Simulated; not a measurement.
# Al2O3 (R-3c): W_Al, q = +2

One charge state (+2) of a substitutional impurity in Al2O3 (R-3c), run in a cell of 80 host atoms with 1 Al taken out and 1 W put in.

Program: an electronic-structure code. Level of theory: plane-wave PAW DFT, PBEsol; relaxation and single points of a defect supercell at fixed charge in a uniform background. Results are calculated unless marked as measured.

### 1. Set-up

The cell holds 80 atoms: 31 Al, 1 W and 48 O. Its edges and angles: a = 10.278 Å, b = 10.278 Å, c = 10.278 Å, α = 55.3°, β = 55.3°, γ = 55.3°. It derives from Al2O3 (space group R-3c). Nearest the centre at fractional (0.426, 0.426, 0.426): W2 at 0.00 Å, O49 at 1.86 Å, O20 at 1.86 Å, O26 at 1.86 Å, O47 at 1.97 Å, O25 at 1.97 Å, O18 at 1.97 Å, Al1 at 2.66 Å. The cell carries charge +2.

Known beforehand: the electronic dielectric constant, (3.29, 3.29, 3.26), and the static one, (9.66, 9.66, 11.75), from a response run on this crystal (DFPT, PBEsol) at that run's own cell.

The cell's shortest repeat is 9.5 Å.

The total moment is held at 1 μB.

### 2. Relaxation, PBEsol

Random displacements of about 0.05 Å break the site symmetry at the start, so that the relaxation can reach a distorted minimum if there is one. Forces are taken at one point at (¼, ¼, ¼). The cell holds 2 electrons fewer than the neutral one, with a uniform background that keeps it neutral on the whole. The electron count is odd, so at least one spin is unpaired; this run locks the moment at 1 μB.

File qp2_M1.relax/input.yaml:

```yaml
crystal:
  lattice:
    - [4.77330533, 2.75586912, 8.67524507]
    - [-4.77330533, 2.75586912, 8.67524507]
    - [0.0, -5.51173823, 8.67524507]
  atoms:
    - { symbol: Al, position: [0.3239766, 0.3239766, 0.3239766] }
    - { symbol: W, position: [0.4260234, 0.4260234, 0.4260234], spin: 1.0 }
    - { symbol: Al, position: [0.0739766, 0.0739766, 0.0739766] }
    - { symbol: Al, position: [0.1760234, 0.1760234, 0.1760234] }
    - { symbol: O, position: [0.22208415, 0.02791585, 0.375] }
    - { symbol: O, position: [0.47208415, 0.125, 0.27791585] }
    - { symbol: O, position: [0.02791585, 0.375, 0.22208415] }
    - { symbol: O, position: [0.375, 0.22208415, 0.02791585] }
    - { symbol: O, position: [0.125, 0.27791585, 0.47208415] }
    - { symbol: O, position: [0.27791585, 0.47208415, 0.125] }
    - { symbol: Al, position: [0.3239766, 0.3239766, 0.8239766] }
    - { symbol: Al, position: [0.4260234, 0.4260234, 0.9260234] }
    - { symbol: Al, position: [0.0739766, 0.0739766, 0.5739766] }
    - { symbol: Al, position: [0.1760234, 0.1760234, 0.6760234] }
    - { symbol: O, position: [0.22208415, 0.02791585, 0.875] }
    - { symbol: O, position: [0.47208415, 0.125, 0.77791585] }
    - { symbol: O, position: [0.02791585, 0.375, 0.72208415] }
    - { symbol: O, position: [0.375, 0.22208415, 0.52791585] }
    - { symbol: O, position: [0.125, 0.27791585, 0.97208415] }
    - { symbol: O, position: [0.27791585, 0.47208415, 0.625] }
    - { symbol: Al, position: [0.3239766, 0.8239766, 0.3239766] }
    - { symbol: Al, position: [0.4260234, 0.9260234, 0.4260234] }
    - { symbol: Al, position: [0.0739766, 0.5739766, 0.0739766] }
    - { symbol: Al, position: [0.1760234, 0.6760234, 0.1760234] }
    - { symbol: O, position: [0.22208415, 0.52791585, 0.375] }
    - { symbol: O, position: [0.47208415, 0.625, 0.27791585] }
    - { symbol: O, position: [0.02791585, 0.875, 0.22208415] }
    - { symbol: O, position: [0.375, 0.72208415, 0.02791585] }
    - { symbol: O, position: [0.125, 0.77791585, 0.47208415] }
    - { symbol: O, position: [0.27791585, 0.97208415, 0.125] }
    - { symbol: Al, position: [0.3239766, 0.8239766, 0.8239766] }
    - { symbol: Al, position: [0.4260234, 0.9260234, 0.9260234] }
    - { symbol: Al, position: [0.0739766, 0.5739766, 0.5739766] }
    - { symbol: Al, position: [0.1760234, 0.6760234, 0.6760234] }
    - { symbol: O, position: [0.22208415, 0.52791585, 0.875] }
    - { symbol: O, position: [0.47208415, 0.625, 0.77791585] }
    - { symbol: O, position: [0.02791585, 0.875, 0.72208415] }
    - { symbol: O, position: [0.375, 0.72208415, 0.52791585] }
    - { symbol: O, position: [0.125, 0.77791585, 0.97208415] }
    - { symbol: O, position: [0.27791585, 0.97208415, 0.625] }
    - { symbol: Al, position: [0.8239766, 0.3239766, 0.3239766] }
    - { symbol: Al, position: [0.9260234, 0.4260234, 0.4260234] }
    - { symbol: Al, position: [0.5739766, 0.0739766, 0.0739766] }
    - { symbol: Al, position: [0.6760234, 0.1760234, 0.1760234] }
    - { symbol: O, position: [0.72208415, 0.02791585, 0.375] }
    - { symbol: O, position: [0.97208415, 0.125, 0.27791585] }
    - { symbol: O, position: [0.52791585, 0.375, 0.22208415] }
    - { symbol: O, position: [0.875, 0.22208415, 0.02791585] }
    - { symbol: O, position: [0.625, 0.27791585, 0.47208415] }
    - { symbol: O, position: [0.77791585, 0.47208415, 0.125] }
    - { symbol: Al, position: [0.8239766, 0.3239766, 0.8239766] }
    - { symbol: Al, position: [0.9260234, 0.4260234, 0.9260234] }
    - { symbol: Al, position: [0.5739766, 0.0739766, 0.5739766] }
    - { symbol: Al, position: [0.6760234, 0.1760234, 0.6760234] }
    - { symbol: O, position: [0.72208415, 0.02791585, 0.875] }
    - { symbol: O, position: [0.97208415, 0.125, 0.77791585] }
    - { symbol: O, position: [0.52791585, 0.375, 0.72208415] }
    - { symbol: O, position: [0.875, 0.22208415, 0.52791585] }
    - { symbol: O, position: [0.625, 0.27791585, 0.97208415] }
    - { symbol: O, position: [0.77791585, 0.47208415, 0.625] }
    - { symbol: Al, position: [0.8239766, 0.8239766, 0.3239766] }
    - { symbol: Al, position: [0.9260234, 0.9260234, 0.4260234] }
    - { symbol: Al, position: [0.5739766, 0.5739766, 0.0739766] }
    - { symbol: Al, position: [0.6760234, 0.6760234, 0.1760234] }
    - { symbol: O, position: [0.72208415, 0.52791585, 0.375] }
    - { symbol: O, position: [0.97208415, 0.625, 0.27791585] }
    - { symbol: O, position: [0.52791585, 0.875, 0.22208415] }
    - { symbol: O, position: [0.875, 0.72208415, 0.02791585] }
    - { symbol: O, position: [0.625, 0.77791585, 0.47208415] }
    - { symbol: O, position: [0.77791585, 0.97208415, 0.125] }
    - { symbol: Al, position: [0.8239766, 0.8239766, 0.8239766] }
    - { symbol: Al, position: [0.9260234, 0.9260234, 0.9260234] }
    - { symbol: Al, position: [0.5739766, 0.5739766, 0.5739766] }
    - { symbol: Al, position: [0.6760234, 0.6760234, 0.6760234] }
    - { symbol: O, position: [0.72208415, 0.52791585, 0.875] }
    - { symbol: O, position: [0.97208415, 0.625, 0.77791585] }
    - { symbol: O, position: [0.52791585, 0.875, 0.72208415] }
    - { symbol: O, position: [0.875, 0.72208415, 0.52791585] }
    - { symbol: O, position: [0.625, 0.77791585, 0.97208415] }
    - { symbol: O, position: [0.77791585, 0.97208415, 0.625] }
  host:
    repeats: [2, 2, 2]
    atoms:
      - { symbol: Al, position: [0.6479532, 0.6479532, 0.6479532] }
      - { symbol: Al, position: [0.8520468, 0.8520468, 0.8520468] }
      # ... 8 more atoms of the perfect host
total_charge: 2
basis:
  ecutwfc: 420
  xc_grid: 2
hamiltonian:
  xc: pbesol
  pseudopotentials: { kind: paw, paw: { folder: soft_1 }, xc_functional: pbe }
kpoints:
  mp_grid: { grid: [1, 1, 1], shift: [0.25, 0.25, 0.25] }
magnetization:
  spin_polarized: true
  initial_magnetization: 1
  spin_locking: { lock_magnetization: hard }
scf:
  occupations: { method: fixed }
  max_iter: 60
output:
  forces: true
  charged_corrections:
    epsilon: [3.29, 3.29, 3.26]
    static_epsilon: [9.66, 9.66, 11.75]
    defect_position: [0.426023, 0.426023, 0.426023]
relax:
  f_tol: 0.02
  max_steps: 80
  random_displacement: { amplitude: 0.05, seed: 4988 }
checkpoint:
  write: "../qp2_M1.relax.run"
  compress: false
  write_wavefunctions: true
  write_every: 100000
```

The run is started by

```
$ dft run input.yaml --threads 4 --pin off --max-ram 15073MiB --backend cpu --events-out ev --progress --plain --runs-dir out
```

Numbers of over 12 decimals in the logs are rounded to 6 here.

The program printed:

```text
[... repeated set-up lines and file paths are left out, and long positions are rounded to six places ...]
Engine: dft, aarch64-unknown-linux-gnu
Pseudopotentials: kind: paw
Pseudopotential: Al, paw, valence charge 3, recommended cutoff 420 eV (normal), soft_1/Al.paw
Pseudopotential: W, paw, valence charge 14, recommended cutoff 420 eV (normal), soft_1/W.paw
Pseudopotential: O, paw, valence charge 6, recommended cutoff 420 eV (normal), soft_1/O.paw
Functional definition: PBEsol
  exchange = pbesol_x
  correlation = pbesol_c
Crystal: 80 atoms, lattice volume = 684.717 Å³
Basis set: ecut = 420 eV, 13355 PW (Γ), exchange–correlation on 144×144×144 points (8 copies of the dense FFT grid, shifted against one another)
Bands: 277, of which v1, the nominal top of the filled ones, is band 197 counted from 1 (196 counted from 0)
Symmetry: 1 space group operations
k-points: 1
Non-local potential: Al, projectors of the file, l = 0: 2, l = 1: 2, l = 2: 1
Non-local potential: W, projectors of the file, l = 0: 3, l = 1: 2, l = 2: 2, l = 3: 1
Non-local potential: O, projectors of the file, l = 0: 2, l = 1: 2, l = 2: 1
PAW form: soft (Blöchl's): semilocal exchange-correlation on the pseudo side does not see the compensation charge
PAW frozen core: Al, regenerated for the run's functional, and the local potential with it (the file was generated under x = pbe(κ = 0.804, μ = 0.219515), c = pbe(β = 0.066725))
PAW frozen core: W, regenerated for the run's functional, and the local potential with it (the file was generated under x = pbe(κ = 0.804, μ = 0.219515), c = pbe(β = 0.066725))
PAW frozen core: O, regenerated for the run's functional, and the local potential with it (the file was generated under x = pbe(κ = 0.804, μ = 0.219515), c = pbe(β = 0.066725))
PAW one-centre angular grid: Al, 110 points (default); XC on 64 Gauss nodes
PAW one-centre angular grid: W, 590 points (default); XC on 64 Gauss nodes
PAW one-centre angular grid: O, 110 points (default); XC on 64 Gauss nodes
Initial density: superposition of atomic densities (chi_scale 0.1, normalization cell, long waves kept (reshape's long-wave potential 0.05 eV rms))
Starting moments: Σ|m| = 1 μB on 1 of 80 sites
Initial wavefunctions: pseudopotential atomic-orbital guess
Functional: x = pbesol(κ = 0.804, μ = 0.123457), c = pbesol(β = 0.046)
SCF iter   1: F=—  HF=-53609.835315 eV  |F-HF|=—  |Δ(HF+E_count)|=         —  Δρ=6.64e-2 (↑6.64e-2 ↓6.56e-2)  dr2=1.16e2  dr2_m=2.64e-1  M=1.000 μB ∫|m|=1.053 μB  β_m=0.30  ethr=3.10e-3  ⟨swp⟩=5.0  Hψ=1656  notcnv=0  defer=154
preconditioner: auto → Resta (q_TF=auto, 2.487 Å⁻¹)  ε∞=3.3  [insulator: Δε(μ)=0.128 eV  Ē_g=18.217 eV  n_scr=174 (ndim 8)  ℏωp=27.8 eV  f_vac=0.000  ε∞_Penn≈3.3]
spin=Collinear: Resta preconditioning applied to the charge; magnetization (m = ρ↑ − ρ↓) channel mixes plain (no charge-response kernel on spin).
SCF iter   2: F=—  HF=-53584.299853 eV  |F-HF|=—  |Δ(HF+E_count)|=    2.55e1  Δρ=3.12e-2 (↑3.12e-2 ↓3.08e-2)  dr2=2.77e1  dr2_m=1.32e-1  M=1.000 μB ∫|m|=1.066 μB  β_m=0.43  ethr=3.10e-3  ⟨swp⟩=3.0  Hψ=947  notcnv=0  defer=155
SCF iter   3: F=—  HF=-53576.819505 eV  |F-HF|=—  |Δ(HF+E_count)|=    7.48e0  Δρ=1.34e-2 (↑1.34e-2 ↓1.34e-2)  dr2=2.55e0  dr2_m=2.27e-2  M=1.000 μB ∫|m|=1.096 μB  β_m=0.70  ethr=3.10e-3  ⟨swp⟩=2.0  Hψ=821  notcnv=0  defer=156
SCF iter   4: F=—  HF=-53576.275653 eV  |F-HF|=—  |Δ(HF+E_count)|=   5.44e-1  Δρ=2.06e-3 (↑2.06e-3 ↓1.79e-3)  dr2=1.05e-1  dr2_m=1.08e-3  M=1.000 μB ∫|m|=1.083 μB  β_m=0.64  ethr=6.50e-4  ⟨swp⟩=2.5  Hψ=966  notcnv=0  defer=157
SCF iter   5: F=—  HF=-53576.260308 eV  |F-HF|=—  |Δ(HF+E_count)|=   1.53e-2  Δρ=7.77e-4 (↑7.77e-4 ↓5.91e-4)  dr2=8.91e-3  dr2_m=4.62e-4  M=1.000 μB ∫|m|=1.077 μB  β_m=0.77  ethr=2.68e-5  ⟨swp⟩=3.0  Hψ=799  notcnv=0  defer=157
SCF iter   6: F=—  HF=-53576.263765 eV  |F-HF|=—  |Δ(HF+E_count)|=   3.46e-3  Δρ=4.81e-4 (↑4.81e-4 ↓3.66e-4)  dr2=4.05e-3  dr2_m=1.08e-4  M=1.000 μB ∫|m|=1.078 μB  β_m=0.68  ethr=2.27e-6  ⟨swp⟩=3.0  Hψ=971  notcnv=0  defer=157
SCF iter   7: F=—  HF=-53576.263361 eV  |F-HF|=—  |Δ(HF+E_count)|=   4.03e-4  Δρ=2.43e-4 (↑2.43e-4 ↓1.14e-4)  dr2=4.63e-4  dr2_m=7.53e-5  M=1.000 μB ∫|m|=1.075 μB  β_m=0.82  ethr=1.03e-6  ⟨swp⟩=2.0  Hψ=794  notcnv=0  defer=157
SCF iter   8: F=—  HF=-53576.263473 eV  |F-HF|=—  |Δ(HF+E_count)|=   1.12e-4  Δρ=7.49e-5 (↑7.49e-5 ↓6.22e-5)  dr2=8.66e-5  dr2_m=3.46e-6  M=1.000 μB ∫|m|=1.076 μB  β_m=0.76  ethr=1.18e-7  ⟨swp⟩=2.0  Hψ=798  notcnv=0  defer=157
SCF iter   9: F=—  HF=-53576.263465 eV  |F-HF|=—  |Δ(HF+E_count)|=   8.33e-6  Δρ=5.30e-5 (↑5.30e-5 ↓1.92e-5)  dr2=1.67e-5  dr2_m=4.06e-6  M=1.000 μB ∫|m|=1.076 μB  β_m=0.80  ethr=2.20e-8  ⟨swp⟩=2.0  Hψ=792  notcnv=0  defer=157
SCF iter  10: F=—  HF=-53576.263465 eV  |F-HF|=—  |Δ(HF+E_count)|=   1.89e-7  Δρ=1.24e-5 (↑1.24e-5 ↓6.42e-6)  dr2=1.05e-6  dr2_m=2.13e-7  M=1.000 μB ∫|m|=1.076 μB  β_m=0.87  ethr=2.54e-9  ⟨swp⟩=3.5  Hψ=1343  notcnv=0
SCF iter  11: F=—  HF=-53576.263465 eV  |F-HF|=—  |Δ(HF+E_count)|=   1.87e-7  Δρ=1.19e-5 (↑1.19e-5 ↓6.30e-6)  dr2=1.14e-6  dr2_m=1.66e-7  M=1.000 μB ∫|m|=1.076 μB  β_m=0.75  ethr=2.68e-10  ⟨swp⟩=3.0  Hψ=1194  notcnv=0
SCF iter  12: F=-53576.263465 eV  HF=-53576.263465 eV  |F-HF|=4.61e-9  |Δ(HF+E_count)|=   1.72e-7  Δρ=2.87e-6 (↑2.87e-6 ↓1.03e-6)  dr2=3.92e-8  dr2_m=1.25e-8  M=1.000 μB ∫|m|=1.076 μB  ethr=2.68e-10  ⟨swp⟩=2.5  Hψ=1010  notcnv=0
SCF 1 converged in 12 iterations: F = -53576.263465 eV  dr2 = 3.92e-8
  greatest PAW one-centre occupation: 1.000 electrons in one spin orbital (limit 2), on the W atom at site 1 (counted from 0), in its partial waves of l = 0
relax step   1: F+E_penalty+E_count = -53576.26346471 eV  Δ(F+E_penalty+E_count) = +0.000e0 eV  max|allowed force component| = 3.164e0 eV/Å  Δτ_max = 0.0000 Å  (12 SCF iters, dr2 threshold 1.00e-5 eV, accepted)
[... the SCF cycles and remarks between the steps are left out from here to the last step ...]
relax step   2: F+E_penalty+E_count = -53578.33021490 eV  Δ(F+E_penalty+E_count) = -2.067e0 eV  max|allowed force component| = 1.260e0 eV/Å  Δτ_max = 0.0713 Å  (7 SCF iters, dr2 threshold 1.00e-4 eV, accepted)
relax step   3: F+E_penalty+E_count = -53578.78742438 eV  Δ(F+E_penalty+E_count) = -4.572e-1 eV  max|allowed force component| = 3.034e0 eV/Å  Δτ_max = 0.2000 Å  (6 SCF iters, dr2 threshold 9.93e-5 eV, accepted)
relax step   4: F+E_penalty+E_count = -53579.14025624 eV  Δ(F+E_penalty+E_count) = -3.528e-1 eV  max|allowed force component| = 1.031e0 eV/Å  Δτ_max = 0.1729 Å  (11 SCF iters, dr2 threshold 1.00e-4 eV, accepted)
relax step   5: F+E_penalty+E_count = -53578.84212671 eV  Δ(F+E_penalty+E_count) = +2.981e-1 eV  max|allowed force component| = 3.687e0 eV/Å  Δτ_max = 0.1762 Å  (7 SCF iters, dr2 threshold 1.00e-4 eV, rejected (line search))
relax step   6: F+E_penalty+E_count = -53579.13795306 eV  Δ(F+E_penalty+E_count) = +2.303e-3 eV  max|allowed force component| = 7.981e-1 eV/Å  Δτ_max = 0.0881 Å  (12 SCF iters, rejected (line search))
relax step   7: F+E_penalty+E_count = -53579.28051658 eV  Δ(F+E_penalty+E_count) = -1.403e-1 eV  max|allowed force component| = 1.105e-1 eV/Å  Δτ_max = 0.0412 Å  (10 SCF iters, accepted)
relax step   8: F+E_penalty+E_count = -53579.28337421 eV  Δ(F+E_penalty+E_count) = -2.858e-3 eV  max|allowed force component| = 7.412e-2 eV/Å  Δτ_max = 0.0076 Å  (8 SCF iters, dr2 threshold 7.63e-7 eV, accepted)
relax step   9: F+E_penalty+E_count = -53579.28418330 eV  Δ(F+E_penalty+E_count) = -8.091e-4 eV  max|allowed force component| = 3.139e-2 eV/Å  Δτ_max = 0.0033 Å  (7 SCF iters, accepted)
SCF iter   1: F=—  HF=-53579.284047 eV  |F-HF|=—  |Δ(HF+E_count)|=         —  Δρ=1.64e-4 (↑1.64e-4 ↓1.03e-4)  dr2=2.53e-4  dr2_m=3.11e-5  M=1.000 μB ∫|m|=1.094 μB  β_m=0.30  ethr=8.12e-7  ⟨swp⟩=4.0  Hψ=1079  notcnv=0  defer=157
SCF iter   2: F=—  HF=-53579.284008 eV  |F-HF|=—  |Δ(HF+E_count)|=   3.92e-5  Δρ=1.15e-4 (↑1.15e-4 ↓6.97e-5)  dr2=1.04e-4  dr2_m=1.63e-5  M=1.000 μB ∫|m|=1.094 μB  β_m=0.57  ethr=6.44e-8  ⟨swp⟩=1.5  Hψ=571  notcnv=0  defer=153
SCF iter   3: F=—  HF=-53579.283990 eV  |F-HF|=—  |Δ(HF+E_count)|=   1.84e-5  Δρ=3.61e-5 (↑3.61e-5 ↓1.94e-5)  dr2=1.31e-5  dr2_m=1.71e-6  M=1.000 μB ∫|m|=1.095 μB  β_m=0.56  ethr=2.65e-8  ⟨swp⟩=2.0  Hψ=736  notcnv=0  defer=151
SCF iter   4: F=—  HF=-53579.284486 eV  |F-HF|=—  |Δ(HF+E_count)|=   4.96e-4  Δρ=1.08e-5 (↑1.08e-5 ↓6.49e-6)  dr2=7.47e-7  dr2_m=1.64e-7  M=1.000 μB ∫|m|=1.095 μB  β_m=0.73  ethr=3.34e-9  ⟨swp⟩=2.0  Hψ=790  notcnv=0  defer=151
SCF iter   5: F=—  HF=-53579.284486 eV  |F-HF|=—  |Δ(HF+E_count)|=   1.27e-7  Δρ=5.62e-6 (↑5.62e-6 ↓3.14e-6)  dr2=3.17e-7  dr2_m=3.41e-8  M=1.000 μB ∫|m|=1.095 μB  β_m=0.68  ethr=1.90e-10  ⟨swp⟩=2.0  Hψ=791  notcnv=0  defer=151
iter 6 did not close the SCF: its close was put off for a magnetic moment that had not settled (scf_convergence_deferred on its scf_iter line)
SCF iter   6: F=-53579.284486 eV  HF=-53579.284486 eV  |F-HF|=6.90e-9  |Δ(HF+E_count)|=   3.88e-8  Δρ=1.34e-6 (↑1.34e-6 ↓9.92e-7)  dr2=1.75e-8  dr2_m=1.83e-9  M=1.000 μB ∫|m|=1.095 μB  β_m=0.77  ethr=2.54e-11  ⟨swp⟩=2.0  Hψ=1577  notcnv=0
SCF iter   7: F=-53579.284486 eV  HF=-53579.284486 eV  |F-HF|=3.14e-9  |Δ(HF+E_count)|=  1.38e-10  Δρ=4.87e-7 (↑4.87e-7 ↓4.36e-7)  dr2=4.22e-9  dr2_m=8.49e-11  M=1.000 μB ∫|m|=1.095 μB  ethr=4.45e-12  ⟨swp⟩=1.0  Hψ=1352  notcnv=0
SCF 10 converged in 7 iterations: F = -53579.284486 eV  dr2 = 4.22e-9
relax step  10: F+E_penalty+E_count = -53579.28448631 eV  Δ(F+E_penalty+E_count) = -3.030e-4 eV  max|allowed force component| = 1.394e-2 eV/Å  Δτ_max = 0.0030 Å  (7 SCF iters, accepted)
NSCF: frozen V_eff on 1 k-points
the band table was solved once a step of the walk had ended and its energy, with any forces and stress, was formed, with the checks that follow a solve (2840 applications of the Hamiltonian). They found nothing against the state; [...]
SCF converged after 7 iterations
Stability checked in part: among states of this total moment the steps that led to this state did not find it unstable. No probe was made; neither looks for a lower state of another moment (fixed_total_moment; see scf.lower_state_search)
Magnetization: 1.0000 μB (197.0000 up, 196.0000 down)
Absolute magnetization: 1.0997 μB (∫|ρ↑−ρ↓|, with the PAW one-centre terms)
Spin contamination: 0.0023 ħ² per cell (⟨S²⟩ above its minimum at these occupations)
Per-site moments (μB) at R_I (Å): [(0.000178045, 0.744542), (0.364401, 0.762363), (2.3409437239498198e-5, 0.766810), [... 77 left out ...]
Free energy (F): -53579.284486 eV
Harris-Foulkes:  -53579.284486 eV  (|F-HF|=3.14e-9)
Internal energy: -53579.284486 eV  (E = F + TS)
E sigma→0 (E₀):  -53579.284486 eV
Fermi energy:    10.616696 (↑ 10.616696, ↓ 7.823686) eV
--- Per-component energies (eV) ---
  E_band       = 263.033651
  E_kinetic    = 9459.257470
  E_local      = -17023.640323  (includes V_loc(G=0)·N_el)
  E_nonlocal   = 2792.053555
  E_hartree    = 6503.673629
  E_xc         = -4887.301468
  E_vxc        = -5588.518452  (∫ρ·V_xc dr)
  E_paw        = -30170.817995  (= ΣΔE_a)
  E_vpaw       = -2383.504776  (= ΣTr[D̂ρ^β])
  E_aug_tail   = 0.038149  (compensation charges beyond the density's cutoff)
  E_ewald      = -20255.056493
  E_core_change = 2.508989  (= ΣΔE_core)
  E_smearing   = -0.000000  (= −TS)
  E_closure    = -0.000000  (closes the sum)
  E_deformation_potential = 37.798572  (in the stress; not in F)
  Σ components = -53579.284486   (vs F -53579.284486, Δ=0.00e0)
--- Forces (eV/Å), atoms counted from 1 ---
  atom   1  Al    -0.00835150     0.00312990     0.00189492
  atom   2  W      0.01393757    -0.00957631     0.00802596
  [... 15 atoms left out ...]
  atom  18  O     -0.00679961     0.00205775     0.00300765
  [... 1 atom left out ...]
  atom  20  O     -0.00024283     0.00020587    -0.00680923
  [... 4 atoms left out ...]
  atom  25  O     -0.00117720     0.00236611    -0.00286984
  atom  26  O     -0.00148602    -0.00170760    -0.00251322
  [... 20 atoms left out ...]
  atom  47  O     -0.00131713    -0.00179364    -0.00317582
  [... 1 atom left out ...]
  atom  49  O     -0.00144166     0.00845120    -0.00333066
  [... 3 atoms left out ...]
  atom  53  Al     0.00988685    -0.00367495     0.00202962
  [... 9 atoms left out ...]
  atom  63  Al    -0.00299167    -0.00107452    -0.00271457
  [... 17 atoms left out ...]
  max |Σ_I F_I| component: 1.72e-5 eV/Å
--- Charged-cell corrections in eV (Makov–Payne, q = +2.000 e, ε = [9.660, 9.660, 11.750]) ---
  F (periodic)     = -53579.284486  (uncorrected; the corrections below are reported, never added to it)
  E_corr1          = +0.915199  (monopole, q²α_M/2ε̄L, of the cell on which ε is isotropic)
  F Makov-Payne    = -53578.369288  (F + E_corr1; no measured alignment; for a localised charge, not one spread in a band: unchecked)
  no potential alignment in this run, which stands beside a crystal: run the host's input off dft write-host-input, and read the two finished runs by dft place-levels (neither reads a slab, a wire or a sheet, whose cell leaves a vacuum)
--- Band table (eV) ---
  k-point 0 ↑: bands = ["-66.0255", "-30.7171", "-30.3122", "-30.2555", [... 269 left out ...] "20.6748", "20.7937", "20.8533", "20.8827"]
  k-point 0 ↓: bands = ["-65.6595", "-30.5088", "-29.7198", "-29.6253", [... 269 left out ...] "20.6934", "20.8016", "20.8605", "20.8929"]
--- Relaxed structure (10 steps of the walk, 8 accepted, 0 SCFs on fresh bases) ---
  F+E_penalty+E_count = -53579.28448631 eV   max|allowed force component| = 1.394e-2 eV/Å
  atoms:
    - { symbol: Al, position: [0.319564, 0.316056, 0.318989] }
    - { symbol: W, position: [0.429671, 0.423325, 0.423350] }
    [... 15 atoms left out ...]
    - { symbol: O, position: [0.376983, 0.213691, 0.529307] }
    [... 1 atom left out ...]
    - { symbol: O, position: [0.275778, 0.471298, 0.631656] }
    [... 4 atoms left out ...]
    - { symbol: O, position: [0.219710, 0.526241, 0.378167] }
    - { symbol: O, position: [0.468522, 0.634169, 0.272971] }
    [... 20 atoms left out ...]
    - { symbol: O, position: [0.529173, 0.379537, 0.212698] }
    [... 1 atom left out ...]
    - { symbol: O, position: [0.628315, 0.283077, 0.467545] }
    [... 3 atoms left out ...]
    - { symbol: Al, position: [0.577737, 0.057370, 0.582054] }
    [... 9 atoms left out ...]
    - { symbol: Al, position: [0.580517, 0.580610, 0.059851] }
    [... 17 atoms left out ...]
```

Elapsed: 3.8 min, on 4 threads of Arm Neoverse V1, shared host; peak memory 2.4 GiB; 15 min of CPU time.

[end of part 1 of 2]

[Logs are printed without paths, hosts, clocks, repeated set-up lines and the standing remarks that a program may print on its own settings, such as how far it seeks lower states.]

[Hosts, paths, dates, database ids (printed as entryN), source tags and the programs' standing remarks are cut or masked in the printed files.]

[A defect's name tells the site on which it was built; relaxed atoms can leave that site.]

[For some hosts the program warned that the k-mesh of the response run may be too coarse for force constants and the static dielectric constant; such warnings are not shown here.]
